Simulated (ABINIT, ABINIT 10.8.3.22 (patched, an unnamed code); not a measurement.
## BAs (F-43m): bands and cutoff in G0W0 with ABINIT

What does each rung of G0W0 on BAs (F-43m) cost, and what does it buy?

Method: LDA and many-body steps on it, plane waves, in ABINIT 10.8.3.22 (patched build).

Most raw output is cut from this account.

## (1) Starting point

The structure is cubic, space group F-43m (No. 216). The conventional cell has a = 4.777 Å, b = 4.777 Å, c = 4.777 Å, α = 90.00°, β = 90.00°, γ = 90.00°. Nearest to B lie 4 As at 2.07 Å. Nearest to As lie 4 B at 2.07 Å. Farther neighbours are not listed.

The cell and positions come from the Crystallography Open Database and are kept as given unless a step says otherwise.

## (2) Empty states on the mesh, 4×4×4 mesh, 98 bands

This step: ABINIT 10.8.3.22 (patched build); DFT, LDA, plane waves, norm-conserving pseudopotentials.

The sums over transitions need many empty states on a uniform mesh; this step solves for them.

The input, run.abi:

```
acell 3*1.0 Angstrom
rprim 
  -0.000000000000 2.388500000000 2.388500000000
  2.388500000000 -0.000000000000 2.388500000000
  2.388500000000 2.388500000000 -0.000000000000
ntypat 2
znucl 5 33
natom 2
typat 1 2
xred 
  0.000000000000 0.000000000000 0.000000000000
  0.250000000000 0.250000000000 0.250000000000
pp_dirpath "pseudos"
pseudos "B.upf, As.upf"
ecut 34
ngkpt 4 4 4
nshiftk 1
shiftk 0 0 0
kptopt 1
chksymbreak 0
iscf -2
irdden 1
istwfk *1
nband 98
nbdbuf 8
tolwfr 1e-09
nstep 60
prtvol 0
indata_prefix "in"
outdata_prefix "out"
tmpdata_prefix "tmp"
```

Command:

```
abinit run.abi > log
```

Wall time 33 s (1 MPI rank of Arm Neoverse V1, shared host); peak memory 0.08 GiB.

Numbers from this step:

```yaml
gap: 1.352 eV
k_of_the_valence_top: 0, 0, 0
k_of_the_conduction_bottom: 0.5, 0.5, 0
least_direct_gap: 3.265 eV
k_points_computed: 8
lowest_point_of_the_top_converged_band_above_the_valence_top: 104.1148 eV
```

On this mesh the gap is 1.352 eV.

The density comes from a self-consistent run that is not shown.

## (3) Screening, 4×4×4 mesh, 19 bands, screening to 76.2 eV

The RPA dielectric matrix is built and inverted for each q.

This step: RPA screening on LDA, plane waves, norm-conserving pseudopotentials.

Edit run.abi of step 2 so:

```diff
@@ -20,10 +20,11 @@
 chksymbreak 0
-iscf -2
-irdden 1
 istwfk *1
-nband 98
-nbdbuf 8
-tolwfr 1e-09
-nstep 60
-prtvol 0
+occopt 1
+irdwfk 1
+optdriver 3
+nband 19
+ecuteps 2.8
+inclvkb 2
+awtr 1
+symchi 1
 indata_prefix "in"
```

Command:

```
abinit run.abi > log
```

Elapsed: 4.5 s, on 1 MPI rank; peak memory 0.11 GiB.

Numbers from this step:

```
ε∞ with local fields, on this mesh, along the program's q direction : 14.18
the same without local fields                                       : 15.43
plasma frequency                                                    : 30.18 eV
plane waves in the screening matrix                                 : 51
```

Local fields lower ε∞ by 8 %. On a Γ-centred mesh this coarse the value itself is usually too large, while a short band sum pulls it down.

## (4) 19 bands, 76.2 eV

The self-energy is evaluated for the states that the input lists, and the levels follow from it, in one-shot runs by the linearised quasiparticle equation.

This step: G0W0 on LDA, plane waves, norm-conserving pseudopotentials.

Edit run.abi of step 3 so:

```diff
@@ -23,8 +23,17 @@
 irdwfk 1
-optdriver 3
+optdriver 4
 nband 19
+gwcalctyp 0
+ecutsigx 34
+symsigma 1
+nkptgw 2
+kptgw 
+  0.0000000000 0.0000000000 0.0000000000
+  0.5000000000 0.5000000000 0.0000000000
+bdgw 
+  7 12
+  8 11
 ecuteps 2.8
-inclvkb 2
-awtr 1
-symchi 1
+irdscr 1
+ppmodel 1
 indata_prefix "in"
```

Command:

```
abinit run.abi > log
```

Run time: 2.8 s. Hardware: 1 MPI rank; peak memory 0.13 GiB.

This step gave:

| Item | Value |
| --- | --- |
| G0W0 gap on the points computed | 2.220 eV |
| starting gap on the mesh | 1.352 eV |
| k of the valence top | 0, 0, 0 |
| k of the conduction bottom | 0.5, 0.5, 0 |
| Z at the valence top | 0.812 |
| Z at the conduction bottom | 0.825 |
| least direct G0W0 gap on the computed points | 4.128 eV |

The gap on the mesh goes from 1.35 eV to 2.22 eV, a correction of +0.87 eV.

## (5) Screening, 4×4×4 mesh, 42 bands, screening to 141.5 eV

This step: RPA screening on LDA, plane waves, norm-conserving pseudopotentials.

Edit run.abi of step 4 so:

```diff
@@ -23,17 +23,8 @@
 irdwfk 1
-optdriver 4
-nband 19
-gwcalctyp 0
-ecutsigx 34
-symsigma 1
-nkptgw 2
-kptgw 
-  0.0000000000 0.0000000000 0.0000000000
-  0.5000000000 0.5000000000 0.0000000000
-bdgw 
-  7 12
-  8 11
-ecuteps 2.8
-irdscr 1
-ppmodel 1
+optdriver 3
+nband 42
+ecuteps 5.2
+inclvkb 2
+awtr 1
+symchi 1
 indata_prefix "in"
```

Command:

```
abinit run.abi > log
```

Elapsed: 12 s, on 1 MPI rank; peak memory 0.14 GiB.

This step gave:

```
ε∞ with local fields, on this mesh, along the program's q direction : 14.10
the same without local fields                                       : 15.46
plasma frequency                                                    : 30.18 eV
plane waves in the screening matrix                                 : 113
```

## (6) 42 bands, 141.5 eV

This step: G0W0 on LDA, plane waves, norm-conserving pseudopotentials.

Edit run.abi of step 5 so:

```diff
@@ -23,8 +23,17 @@
 irdwfk 1
-optdriver 3
+optdriver 4
 nband 42
+gwcalctyp 0
+ecutsigx 34
+symsigma 1
+nkptgw 2
+kptgw 
+  0.0000000000 0.0000000000 0.0000000000
+  0.5000000000 0.5000000000 0.0000000000
+bdgw 
+  7 12
+  8 11
 ecuteps 5.2
-inclvkb 2
-awtr 1
-symchi 1
+irdscr 1
+ppmodel 1
 indata_prefix "in"
```

Command:

```
abinit run.abi > log
```

It took 5.3 s on 1 MPI rank; peak memory 0.15 GiB.

Numbers from this step:

```
G0W0 gap on the points computed              : 2.282 eV
starting gap on the mesh                     : 1.352 eV
k of the valence top                         : 0, 0, 0
k of the conduction bottom                   : 0.5, 0.5, 0
Z at the valence top                         : 0.806
Z at the conduction bottom                   : 0.82
least direct G0W0 gap on the computed points : 4.11 eV
```

Against G0W0 in ABINIT (4×4×4 mesh, 19 bands, screening to 76.2 eV, Godby-Needs plasmon pole), the gap moves by +0.062 eV.

## (7) Screening, 4×4×4 mesh, 90 bands, screening to 217.7 eV

This step: RPA screening on LDA, plane waves, norm-conserving pseudopotentials.

Edit run.abi of step 6 so:

```diff
@@ -23,17 +23,8 @@
 irdwfk 1
-optdriver 4
-nband 42
-gwcalctyp 0
-ecutsigx 34
-symsigma 1
-nkptgw 2
-kptgw 
-  0.0000000000 0.0000000000 0.0000000000
-  0.5000000000 0.5000000000 0.0000000000
-bdgw 
-  7 12
-  8 11
-ecuteps 5.2
-irdscr 1
-ppmodel 1
+optdriver 3
+nband 90
+ecuteps 8
+inclvkb 2
+awtr 1
+symchi 1
 indata_prefix "in"
```

Command:

```
abinit run.abi > log
```

Wall time 37 s (1 MPI rank); peak memory 0.25 GiB.

This step gave:

* ε∞ with local fields, on this mesh, along the program's q direction: 14.15
* the same without local fields: 15.49
* plasma frequency: 30.18 eV
* plane waves in the screening matrix: 181

## (8) 90 bands, 217.7 eV

This step: G0W0 on LDA, plane waves, norm-conserving pseudopotentials.

Edit run.abi of step 7 so:

```diff
@@ -23,8 +23,17 @@
 irdwfk 1
-optdriver 3
+optdriver 4
 nband 90
+gwcalctyp 0
+ecutsigx 34
+symsigma 1
+nkptgw 2
+kptgw 
+  0.0000000000 0.0000000000 0.0000000000
+  0.5000000000 0.5000000000 0.0000000000
+bdgw 
+  7 12
+  8 11
 ecuteps 8
-inclvkb 2
-awtr 1
-symchi 1
+irdscr 1
+ppmodel 1
 indata_prefix "in"
```

Command:

```
abinit run.abi > log
```

The job ended after 17 s (1 MPI rank; peak memory 0.27 GiB).

Numbers from this step:

- G0W0 gap on the points computed: 2.355 eV
- starting gap on the mesh: 1.352 eV
- k of the valence top: 0, 0, 0
- k of the conduction bottom: 0.5, 0.5, 0
- least direct G0W0 gap on the computed points: 4.132 eV

Against G0W0 in ABINIT (4×4×4 mesh, 42 bands, screening to 141.5 eV, Godby-Needs plasmon pole), the gap moves by +0.073 eV.

## (9) The runs together

Times are wall times on 1 MPI rank of Arm Neoverse V1, shared host, good to a factor of about two. A run's time includes the screening step that it read.

```csv
run,mesh,bands,screening cutoff (eV),DFT gap (eV),gap on the mesh (eV),direct (eV),ε∞ used,time
"19 bands, 76.2 eV",4×4×4,19,76.2,1.352,2.220,4.128,14.18,7.3 s
"42 bands, 141.5 eV",4×4×4,42,141.5,1.352,2.282,4.110,14.10,18 s
"90 bands, 217.7 eV",4×4×4,90,217.7,1.352,2.355,4.132,14.15,54 s
```

## (10) Outcome

```json
{
 "19 bands, 76.2 eV": "2.220 eV",
 "42 bands, 141.5 eV": "2.282 eV",
 "90 bands, 217.7 eV": "2.355 eV",
 "known limits": "not at the basis limit; exchange with frozen shells missing; no spin-orbit coupling; coarse k mesh"
}
```

What this shows: From the first rung to the last the gap moves by +0.13 eV for 7.4 times the time. The steps are not yet shrinking, so no limit is drawn. In the G0W0 runs levels were corrected at 2 k points alone, so a gap called «on the mesh» is the least over those, and an edge elsewhere would be missed. A denser mesh or path gives a starting gap of 1.16 eV: the GW mesh misses a band edge, so its gaps are not the fundamental one. The 4×4×4 mesh is coarse for this cell, which bears on the long-range parts of exchange and screening. The norm-conserving file of at least one element keeps a d shell over frozen s and p shells of the same row. Exchange with those shells is missing from the self-energy, an error of 0.3 to 0.9 eV in cases checked, whose sign depends on which edge lies on those atoms. The many-body steps are scalar-relativistic: spin-orbit coupling is not in them.

[Paths, hosts, dates, memory and timing lines, banners, echoed tables and standing remarks are left out of the program output.]

[Logs are printed without paths, hosts, clocks, repeated set-up lines and the standing remarks that a program may print on its own settings, such as how far it seeks lower states.]

[Runs of the session that timed out or met a known fault of the program may be left out.]

[Hosts, paths, dates, database ids (printed as entryN), source tags and the programs' standing remarks are cut or masked in the printed files.]

[G0W0 gaps are taken among the corrected bands and points alone; a level outside them can change the order at an edge.]

[Where the unnamed code stands beside ABINIT at settings called matched, ABINIT's density can come from a denser mesh and the files from another edition; pairs whose starting gaps differed by over 0.03 eV were left out, so agreement reads better than it is.]
